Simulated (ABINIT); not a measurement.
# RbH (Fm-3m): a self-consistent loop beyond G0W0, cycle by cycle, part 4 of 4

Wanted: G0W0 and self-consistent gaps of RbH (Fm-3m), with the cost of the cycles.

ABINIT 10.8.3; LDA and many-body steps on it, plane waves. Known limits of the many-body steps: not at the basis limit; no spin-orbit coupling.

So far. Step 20 (QSGW, cycle 6): Against the cycle before, the gap moves by −0.069 eV.

The database entry behind the starting cell differs from later determinations by our own check (0.1 to 0.3 % short, probably kX units), so it need not match the best structure at ambient conditions.

## 22. Screening, 4×4×4 mesh, 36 bands, screening to 87.1 eV

This step: RPA screening on LDA from quasiparticle energies and orbitals, plane waves, norm-conserving pseudopotentials.

The input, run.abi:

```
acell 3*1.0 Angstrom
rprim 
  -0.000000000000 3.018500000000 3.018500000000
  3.018500000000 -0.000000000000 3.018500000000
  3.018500000000 3.018500000000 0.000000000000
ntypat 2
znucl 37 1
natom 2
typat 1 2
xred 
  0.000000000000 0.000000000000 0.000000000000
  0.500000000000 0.500000000000 0.500000000000
pp_dirpath "pseudos"
pseudos "Rb.upf, H.upf"
ecut 31
ngkpt 4 4 4
nshiftk 1
shiftk 0 0 0
kptopt 1
chksymbreak 0
istwfk *1
occopt 1
irdwfk 1
optdriver 3
nband 36
ecuteps 3.2
inclvkb 2
awtr 1
symchi 1
irdqps 1
gwcalctyp 28
nqptdm 7
qptdm 
  0.2500000000 0.0000000000 0.0000000000
  0.5000000000 0.0000000000 0.0000000000
  0.2500000000 0.2500000000 0.0000000000
  0.5000000000 0.2500000000 0.0000000000
  -0.2500000000 0.2500000000 0.0000000000
  0.5000000000 0.5000000000 0.0000000000
  -0.2500000000 0.5000000000 0.2500000000
indata_prefix "in"
outdata_prefix "out"
tmpdata_prefix "tmp"
```

The input, mrgscr.stdin:

```
2
merged
q0_SCR
out_SCR
1
```

Launch:

```
$ OMP_NUM_THREADS=1 mpirun -n 4 abinit run.abi > log; mrgscr < mrgscr.stdin
```

Numbers of over 12 decimals in the logs are rounded to 6 here.

The program printed:

```text
.Version 10.8.3 of ABINIT. v10.8.2 released Aug 2026.

 Symmetries : space group Fm -3 m (#225); Bravais cF (face-center cubic)
[... echo of the input left out ...]
== DATASET  1 ==================================================================
-   mpi_nproc: 4, omp_nthreads: 1 (-1 if OMP is not activated)

--- !DatasetInfo
iteration_state: {dtset: 1, }
dimensions: {natom: 2, nkpt: 8, mband: 36, nsppol: 1, nspinor: 1, nspden: 1, mpw: 3119, }
cutoff_energies: {ecut:  31.0, pawecutdg:  -1.0, }
[...]
q-point number  1        q = ( 0.250000, 0.000000, 0.000000) [r.l.u.]
--------------------------------------------------------------------------------
[... chi0 elements left out ...]
  Average fulfillment of the sum rule on Im[epsilon] for q-point    2 :    105.73  [%]

--------------------------------------------------------------------------------
  q-point number  2        q = ( 0.500000, 0.000000, 0.000000) [r.l.u.]
--------------------------------------------------------------------------------
[... chi0 elements left out ...]
  Average fulfillment of the sum rule on Im[epsilon] for q-point    3 :     92.69  [%]

 [... 5 further q-points ...]
```

Run time: 4.2 s. Hardware: 4 MPI ranks of Intel Xeon Platinum 8488C (Sapphire Rapids), shared host; peak memory 0.47 GiB.

Numbers from this step:

- plasma frequency: 15.83 eV
- plane waves in the screening matrix: 113

This screening reads the quasiparticle levels of the cycle before.

## 23. QSGW, cycle 7

This step: QSGW on LDA, plane waves, norm-conserving pseudopotentials.

Changes to run.abi since step 22:

```diff
@@ -23,12 +23,10 @@
 irdwfk 1
-optdriver 3
+optdriver 4
 nband 36
-ecuteps 3.2
-inclvkb 2
-awtr 1
-symchi 1
-irdqps 1
 gwcalctyp 28
-nqptdm 7
-qptdm 
+ecutsigx 31
+symsigma 0
+nkptgw 8
+kptgw 
+  0.0000000000 0.0000000000 0.0000000000
   0.2500000000 0.0000000000 0.0000000000
@@ -40,2 +38,16 @@
   -0.2500000000 0.5000000000 0.2500000000
+bdgw 
+  1 11
+  1 11
+  1 11
+  1 11
+  1 11
+  1 11
+  1 11
+  1 11
+ecuteps 3.2
+irdscr 1
+ppmodel 1
+irdqps 1
+rhoqpmix 0.3
 indata_prefix "in"
```

Launch:

```
$ OMP_NUM_THREADS=1 mpirun -n 4 abinit run.abi > log
```

The program printed:

```text
.Version 10.8.3 of ABINIT. v10.8.2 released Aug 2026.

 Symmetries : space group Fm -3 m (#225); Bravais cF (face-center cubic)
[... echo of the input left out ...]
== DATASET  1 ==================================================================
-   mpi_nproc: 4, omp_nthreads: 1 (-1 if OMP is not activated)

--- !DatasetInfo
iteration_state: {dtset: 1, }
dimensions: {natom: 2, nkpt: 8, mband: 36, nsppol: 1, nspinor: 1, nspden: 1, mpw: 3119, }
cutoff_energies: {ecut:  31.0, pawecutdg:  -1.0, }
[...]
.  kptgw no:  3; Maximum DeltaE = (   0.755   0.021) for band index:  1
[...]
.  kptgw no:  7; Maximum DeltaE = (   0.557  -0.041) for band index:  1
.  kptgw no:  8; Maximum DeltaE = (  -0.541   0.019) for band index:  1

== END DATASET(S) ==============================================================
================================================================================

 -outvars: echo values of variables after computation  --------
           etotal      0.0000000000E+00
            nband          36
             nkpt           8
          spgroup         225
 [... the other variables as echoed above ...]

 Calculation completed.
```

The job ended after 32 s (4 MPI ranks; peak memory 1.1 GiB; 2.1 min of CPU time).

This step gave:

```yaml
quasiparticle_gap_on_the_mesh: 6.243 eV
gap_of_the_density_functional_on_the_mesh: 2.536 eV
k_of_the_valence_top: 0.5, 0, 0
k_of_the_conduction_bottom: 0.5, 0, 0
least_direct_quasiparticle_gap_on_the_computed_points: 6.243 eV
```

Against the cycle before, the gap moves by −0.048 eV.

## 24. Screening, 4×4×4 mesh, 36 bands, screening to 87.1 eV

This step: RPA screening on LDA, plane waves, norm-conserving pseudopotentials.

The input, run.abi:

```
acell 3*1.0 Angstrom
rprim 
  -0.000000000000 3.018500000000 3.018500000000
  3.018500000000 -0.000000000000 3.018500000000
  3.018500000000 3.018500000000 0.000000000000
ntypat 2
znucl 37 1
natom 2
typat 1 2
xred 
  0.000000000000 0.000000000000 0.000000000000
  0.500000000000 0.500000000000 0.500000000000
pp_dirpath "pseudos"
pseudos "Rb.upf, H.upf"
ecut 31
ngkpt 4 4 4
nshiftk 1
shiftk 0 0 0
kptopt 1
chksymbreak 0
istwfk *1
occopt 1
irdwfk 1
optdriver 3
nband 36
ecuteps 3.2
inclvkb 2
awtr 1
symchi 1
gwcalctyp 28
mbpt_sciss 3.888 eV
nqptdm 1
qptdm 
  0 0 0
indata_prefix "in"
outdata_prefix "out"
tmpdata_prefix "tmp"
```

The program printed:

```text
.Version 10.8.3 of ABINIT. v10.8.2 released Aug 2026.

 Symmetries : space group Fm -3 m (#225); Bravais cF (face-center cubic)
[... echo of the input left out ...]
== DATASET  1 ==================================================================
-   mpi_nproc: 4, omp_nthreads: 1 (-1 if OMP is not activated)

--- !DatasetInfo
iteration_state: {dtset: 1, }
dimensions: {natom: 2, nkpt: 8, mband: 36, nsppol: 1, nspinor: 1, nspden: 1, mpw: 3119, }
cutoff_energies: {ecut:  31.0, pawecutdg:  -1.0, }
[...]
[... chi0 elements left out ...]
 For q-point:  0.000010 0.000020 0.000030
  dielectric constant =   2.1747
  dielectric constant without local fields =   2.3929

  Average fulfillment of the sum rule on Im[epsilon] for q-point    1 :     73.95  [%]
[... wings left out ...]
== END DATASET(S) ==============================================================
================================================================================

 -outvars: echo values of variables after computation  --------
           etotal      0.0000000000E+00
            nband          36
             nkpt           8
          spgroup         225
 [... the other variables as echoed above ...]

 Calculation completed.
```

The job ended after 2.3 s (4 MPI ranks; peak memory 0.13 GiB; 8.3 s of CPU time).

Numbers from this step:

- ε∞ with local fields, on this mesh, along the program's q direction: 2.175
- the same without local fields: 2.393
- plasma frequency: 15.83 eV
- plane waves in the screening matrix: 113

This screening uses the functional's bands under a rigid shift, the mean opening of the cycle before.

## 25. Screening, 4×4×4 mesh, 36 bands, screening to 87.1 eV

This step: RPA screening on LDA from quasiparticle energies and orbitals, plane waves, norm-conserving pseudopotentials.

Changes to run.abi since step 24:

```diff
@@ -29,7 +29,13 @@
 symchi 1
+irdqps 1
 gwcalctyp 28
-mbpt_sciss 3.888 eV
-nqptdm 1
+nqptdm 7
 qptdm 
-  0 0 0
+  0.2500000000 0.0000000000 0.0000000000
+  0.5000000000 0.0000000000 0.0000000000
+  0.2500000000 0.2500000000 0.0000000000
+  0.5000000000 0.2500000000 0.0000000000
+  -0.2500000000 0.2500000000 0.0000000000
+  0.5000000000 0.5000000000 0.0000000000
+  -0.2500000000 0.5000000000 0.2500000000
 indata_prefix "in"
```

mrgscr.stdin is that of step 22.

Launch:

```
$ OMP_NUM_THREADS=1 mpirun -n 4 abinit run.abi > log; mrgscr < mrgscr.stdin
```

The program printed:

```text
.Version 10.8.3 of ABINIT. v10.8.2 released Aug 2026.

 Symmetries : space group Fm -3 m (#225); Bravais cF (face-center cubic)
[... echo of the input left out ...]
== DATASET  1 ==================================================================
-   mpi_nproc: 4, omp_nthreads: 1 (-1 if OMP is not activated)

--- !DatasetInfo
iteration_state: {dtset: 1, }
dimensions: {natom: 2, nkpt: 8, mband: 36, nsppol: 1, nspinor: 1, nspden: 1, mpw: 3119, }
cutoff_energies: {ecut:  31.0, pawecutdg:  -1.0, }
[...]
q-point number  1        q = ( 0.250000, 0.000000, 0.000000) [r.l.u.]
--------------------------------------------------------------------------------
[... chi0 elements left out ...]
  Average fulfillment of the sum rule on Im[epsilon] for q-point    2 :    105.67  [%]

--------------------------------------------------------------------------------
  q-point number  2        q = ( 0.500000, 0.000000, 0.000000) [r.l.u.]
--------------------------------------------------------------------------------
[... chi0 elements left out ...]
  Average fulfillment of the sum rule on Im[epsilon] for q-point    3 :     92.63  [%]

 [... 5 further q-points ...]
```

The job ended after 4.1 s (4 MPI ranks; peak memory 0.47 GiB; 16 s of CPU time).

Numbers from this step:

* plasma frequency: 15.83 eV
* plane waves in the screening matrix: 113

This screening reads the quasiparticle levels of the cycle before.

## 26. QSGW, cycle 8

This step: QSGW on LDA, plane waves, norm-conserving pseudopotentials.

Changes to run.abi since step 25:

```diff
@@ -23,12 +23,10 @@
 irdwfk 1
-optdriver 3
+optdriver 4
 nband 36
-ecuteps 3.2
-inclvkb 2
-awtr 1
-symchi 1
-irdqps 1
 gwcalctyp 28
-nqptdm 7
-qptdm 
+ecutsigx 31
+symsigma 0
+nkptgw 8
+kptgw 
+  0.0000000000 0.0000000000 0.0000000000
   0.2500000000 0.0000000000 0.0000000000
@@ -40,2 +38,16 @@
   -0.2500000000 0.5000000000 0.2500000000
+bdgw 
+  1 11
+  1 11
+  1 11
+  1 11
+  1 11
+  1 11
+  1 11
+  1 11
+ecuteps 3.2
+irdscr 1
+ppmodel 1
+irdqps 1
+rhoqpmix 0.3
 indata_prefix "in"
```

Launch:

```
$ OMP_NUM_THREADS=1 mpirun -n 4 abinit run.abi > log
```

The program printed:

```text
.Version 10.8.3 of ABINIT. v10.8.2 released Aug 2026.

 Symmetries : space group Fm -3 m (#225); Bravais cF (face-center cubic)
[... echo of the input left out ...]
== DATASET  1 ==================================================================
-   mpi_nproc: 4, omp_nthreads: 1 (-1 if OMP is not activated)

--- !DatasetInfo
iteration_state: {dtset: 1, }
dimensions: {natom: 2, nkpt: 8, mband: 36, nsppol: 1, nspinor: 1, nspden: 1, mpw: 3119, }
cutoff_energies: {ecut:  31.0, pawecutdg:  -1.0, }
[...]
.  kptgw no:  3; Maximum DeltaE = (  -0.638   0.110) for band index:  1
[...]
.  kptgw no:  7; Maximum DeltaE = (  -0.549   0.074) for band index:  1
.  kptgw no:  8; Maximum DeltaE = (   0.576   0.064) for band index:  1

== END DATASET(S) ==============================================================
================================================================================

 -outvars: echo values of variables after computation  --------
           etotal      0.0000000000E+00
            nband          36
             nkpt           8
          spgroup         225
 [... the other variables as echoed above ...]

 Calculation completed.
```

The job ended after 33 s (4 MPI ranks; peak memory 1.1 GiB).

This step gave:

```
quasiparticle gap on the mesh                         : 6.218 eV
gap of the density functional on the mesh             : 2.536 eV
k of the valence top                                  : 0.5, 0, 0
k of the conduction bottom                            : 0.5, 0, 0
least direct quasiparticle gap on the computed points : 6.218 eV
```

Against the cycle before, the gap moves by −0.025 eV.

## 27. Screening, 4×4×4 mesh, 36 bands, screening to 87.1 eV

This step: RPA screening on LDA, plane waves, norm-conserving pseudopotentials.

The input, run.abi:

```
acell 3*1.0 Angstrom
rprim 
  -0.000000000000 3.018500000000 3.018500000000
  3.018500000000 -0.000000000000 3.018500000000
  3.018500000000 3.018500000000 0.000000000000
ntypat 2
znucl 37 1
natom 2
typat 1 2
xred 
  0.000000000000 0.000000000000 0.000000000000
  0.500000000000 0.500000000000 0.500000000000
pp_dirpath "pseudos"
pseudos "Rb.upf, H.upf"
ecut 31
ngkpt 4 4 4
nshiftk 1
shiftk 0 0 0
kptopt 1
chksymbreak 0
istwfk *1
occopt 1
irdwfk 1
optdriver 3
nband 36
ecuteps 3.2
inclvkb 2
awtr 1
symchi 1
gwcalctyp 28
mbpt_sciss 3.864 eV
nqptdm 1
qptdm 
  0 0 0
indata_prefix "in"
outdata_prefix "out"
tmpdata_prefix "tmp"
```

The program printed:

```text
.Version 10.8.3 of ABINIT. v10.8.2 released Aug 2026.

 Symmetries : space group Fm -3 m (#225); Bravais cF (face-center cubic)
[... echo of the input left out ...]
== DATASET  1 ==================================================================
-   mpi_nproc: 4, omp_nthreads: 1 (-1 if OMP is not activated)

--- !DatasetInfo
iteration_state: {dtset: 1, }
dimensions: {natom: 2, nkpt: 8, mband: 36, nsppol: 1, nspinor: 1, nspden: 1, mpw: 3119, }
cutoff_energies: {ecut:  31.0, pawecutdg:  -1.0, }
[...]
[... chi0 elements left out ...]
 For q-point:  0.000010 0.000020 0.000030
  dielectric constant =   2.1772
  dielectric constant without local fields =   2.3960

  Average fulfillment of the sum rule on Im[epsilon] for q-point    1 :     73.89  [%]
[... wings left out ...]
== END DATASET(S) ==============================================================
================================================================================

 -outvars: echo values of variables after computation  --------
           etotal      0.0000000000E+00
            nband          36
             nkpt           8
          spgroup         225
 [... the other variables as echoed above ...]

 Calculation completed.
```

It took 2.3 s on 4 MPI ranks; peak memory 0.13 GiB.

This step gave:

- ε∞ with local fields, on this mesh, along the program's q direction: 2.177
- the same without local fields: 2.396
- plasma frequency: 15.83 eV
- plane waves in the screening matrix: 113

This screening uses the functional's bands under a rigid shift, the mean opening of the cycle before.

## 28. Screening, 4×4×4 mesh, 36 bands, screening to 87.1 eV

This step: RPA screening on LDA from quasiparticle energies and orbitals, plane waves, norm-conserving pseudopotentials.

Changes to run.abi since step 27:

```diff
@@ -29,7 +29,13 @@
 symchi 1
+irdqps 1
 gwcalctyp 28
-mbpt_sciss 3.864 eV
-nqptdm 1
+nqptdm 7
 qptdm 
-  0 0 0
+  0.2500000000 0.0000000000 0.0000000000
+  0.5000000000 0.0000000000 0.0000000000
+  0.2500000000 0.2500000000 0.0000000000
+  0.5000000000 0.2500000000 0.0000000000
+  -0.2500000000 0.2500000000 0.0000000000
+  0.5000000000 0.5000000000 0.0000000000
+  -0.2500000000 0.5000000000 0.2500000000
 indata_prefix "in"
```

mrgscr.stdin is that of step 25.

Launch:

```
$ OMP_NUM_THREADS=1 mpirun -n 4 abinit run.abi > log; mrgscr < mrgscr.stdin
```

The program printed:

```text
.Version 10.8.3 of ABINIT. v10.8.2 released Aug 2026.

 Symmetries : space group Fm -3 m (#225); Bravais cF (face-center cubic)
[... echo of the input left out ...]
== DATASET  1 ==================================================================
-   mpi_nproc: 4, omp_nthreads: 1 (-1 if OMP is not activated)

--- !DatasetInfo
iteration_state: {dtset: 1, }
dimensions: {natom: 2, nkpt: 8, mband: 36, nsppol: 1, nspinor: 1, nspden: 1, mpw: 3119, }
cutoff_energies: {ecut:  31.0, pawecutdg:  -1.0, }
[...]
q-point number  1        q = ( 0.250000, 0.000000, 0.000000) [r.l.u.]
--------------------------------------------------------------------------------
[... chi0 elements left out ...]
  Average fulfillment of the sum rule on Im[epsilon] for q-point    2 :    105.65  [%]

--------------------------------------------------------------------------------
  q-point number  2        q = ( 0.500000, 0.000000, 0.000000) [r.l.u.]
--------------------------------------------------------------------------------
[... chi0 elements left out ...]
  Average fulfillment of the sum rule on Im[epsilon] for q-point    3 :     92.62  [%]

 [... 5 further q-points ...]
```

Wall time 4.6 s (4 MPI ranks); peak memory 0.47 GiB.

This step gave:

```
plasma frequency                    : 15.83 eV
plane waves in the screening matrix : 113
```

This screening reads the quasiparticle levels of the cycle before.

## 29. QSGW, cycle 9

This step: QSGW on LDA, plane waves, norm-conserving pseudopotentials.

Changes to run.abi since step 28:

```diff
@@ -23,12 +23,10 @@
 irdwfk 1
-optdriver 3
+optdriver 4
 nband 36
-ecuteps 3.2
-inclvkb 2
-awtr 1
-symchi 1
-irdqps 1
 gwcalctyp 28
-nqptdm 7
-qptdm 
+ecutsigx 31
+symsigma 0
+nkptgw 8
+kptgw 
+  0.0000000000 0.0000000000 0.0000000000
   0.2500000000 0.0000000000 0.0000000000
@@ -40,2 +38,16 @@
   -0.2500000000 0.5000000000 0.2500000000
+bdgw 
+  1 11
+  1 11
+  1 11
+  1 11
+  1 11
+  1 11
+  1 11
+  1 11
+ecuteps 3.2
+irdscr 1
+ppmodel 1
+irdqps 1
+rhoqpmix 0.3
 indata_prefix "in"
```

Launch:

```
$ OMP_NUM_THREADS=1 mpirun -n 4 abinit run.abi > log
```

The program printed:

```text
.Version 10.8.3 of ABINIT. v10.8.2 released Aug 2026.

 Symmetries : space group Fm -3 m (#225); Bravais cF (face-center cubic)
[... echo of the input left out ...]
== DATASET  1 ==================================================================
-   mpi_nproc: 4, omp_nthreads: 1 (-1 if OMP is not activated)

--- !DatasetInfo
iteration_state: {dtset: 1, }
dimensions: {natom: 2, nkpt: 8, mband: 36, nsppol: 1, nspinor: 1, nspden: 1, mpw: 3119, }
cutoff_energies: {ecut:  31.0, pawecutdg:  -1.0, }
[...]
.  kptgw no:  3; Maximum DeltaE = (   0.609  -0.024) for band index:  1
[...]
.  kptgw no:  7; Maximum DeltaE = (   0.690   0.026) for band index:  1
.  kptgw no:  8; Maximum DeltaE = (  -0.490   0.048) for band index:  1

== END DATASET(S) ==============================================================
================================================================================

 -outvars: echo values of variables after computation  --------
           etotal      0.0000000000E+00
            nband          36
             nkpt           8
          spgroup         225
 [... the other variables as echoed above ...]

 Calculation completed.
```

It took 33 s on 4 MPI ranks; peak memory 1.1 GiB; 2.2 min of CPU time.

Numbers from this step:

* quasiparticle gap on the mesh: 6.207 eV
* gap of the density functional on the mesh: 2.536 eV
* k of the valence top: 0.5, 0, 0
* k of the conduction bottom: 0.5, 0, 0
* least direct quasiparticle gap on the computed points: 6.207 eV

Against the cycle before, the gap moves by −0.011 eV.

## 30. The runs together

Times are wall times on 4 MPI ranks of Intel Xeon Platinum 8488C (Sapphire Rapids), shared host, good to a factor of about two. A run's time includes the screening step that it read.

```csv
run,mesh,bands,screening cutoff (eV),DFT gap (eV),gap on the mesh (eV),direct (eV),ε∞ used,time
G0W0,4×4×4,36,87.1,2.536,4.939,4.939,2.90,7.9 s
"QSGW, cycle 1",4×4×4,36,87.1,2.536,5.559,5.559,2.90,38 s
"QSGW, cycle 2",4×4×4,36,87.1,2.536,6.280,6.280,2.26,40 s
"QSGW, cycle 3",4×4×4,36,87.1,2.536,6.452,6.452,2.18,40 s
"QSGW, cycle 4",4×4×4,36,87.1,2.536,6.432,6.432,2.16,40 s
"QSGW, cycle 5",4×4×4,36,87.1,2.536,6.360,6.360,2.16,40 s
"QSGW, cycle 6",4×4×4,36,87.1,2.536,6.291,6.291,2.17,39 s
"QSGW, cycle 7",4×4×4,36,87.1,2.536,6.243,6.243,2.17,38 s
"QSGW, cycle 8",4×4×4,36,87.1,2.536,6.218,6.218,2.17,39 s
"QSGW, cycle 9",4×4×4,36,87.1,2.536,6.207,6.207,2.18,40 s
```

## 31. Outcome

```
G0W0          : 4.939 eV
QSGW, cycle 1 : 5.559 eV
QSGW, cycle 2 : 6.280 eV
QSGW, cycle 3 : 6.452 eV
QSGW, cycle 4 : 6.432 eV
QSGW, cycle 5 : 6.360 eV
QSGW, cycle 6 : 6.291 eV
QSGW, cycle 7 : 6.243 eV
QSGW, cycle 8 : 6.218 eV
QSGW, cycle 9 : 6.207 eV
known limits  : not at the basis limit; no spin-orbit coupling
```

Only the bands that the input lists are updated; the others, empty or deep, keep the functional's energies or take a rigid shift. QSGW ends at 6.21 eV, +1.27 eV from G0W0, after 9 cycles that took 5.8 min beside the first screening; the last moved the gap by 0.011 eV. Bands and cutoff are finite, so the gap is not at the basis limit. The miss can reach some tenths of an eV and take either sign; the mesh is an error of its own. In the updated screening the q = 0 part is built from Kohn-Sham bands under a rigid shift, the other q from the quasiparticle levels. The many-body steps are scalar-relativistic: spin-orbit coupling is not in them.

[Paths, hosts, dates, memory and timing lines, banners, echoed tables and standing remarks are left out of the program output.]

[Logs are printed without paths, hosts, clocks, repeated set-up lines and the standing remarks that a program may print on its own settings, such as how far it seeks lower states.]

[Runs of the session that timed out or met a known fault of the program may be left out.]

[Hosts, paths, dates, database ids (printed as entryN), source tags and the programs' standing remarks are cut or masked in the printed files.]

[G0W0 gaps are taken among the corrected bands and points alone; a level outside them can change the order at an edge.]

[Where the unnamed code stands beside ABINIT at settings called matched, ABINIT's density can come from a denser mesh and the files from another edition; pairs whose starting gaps differed by over 0.03 eV were left out, so agreement reads better than it is.]
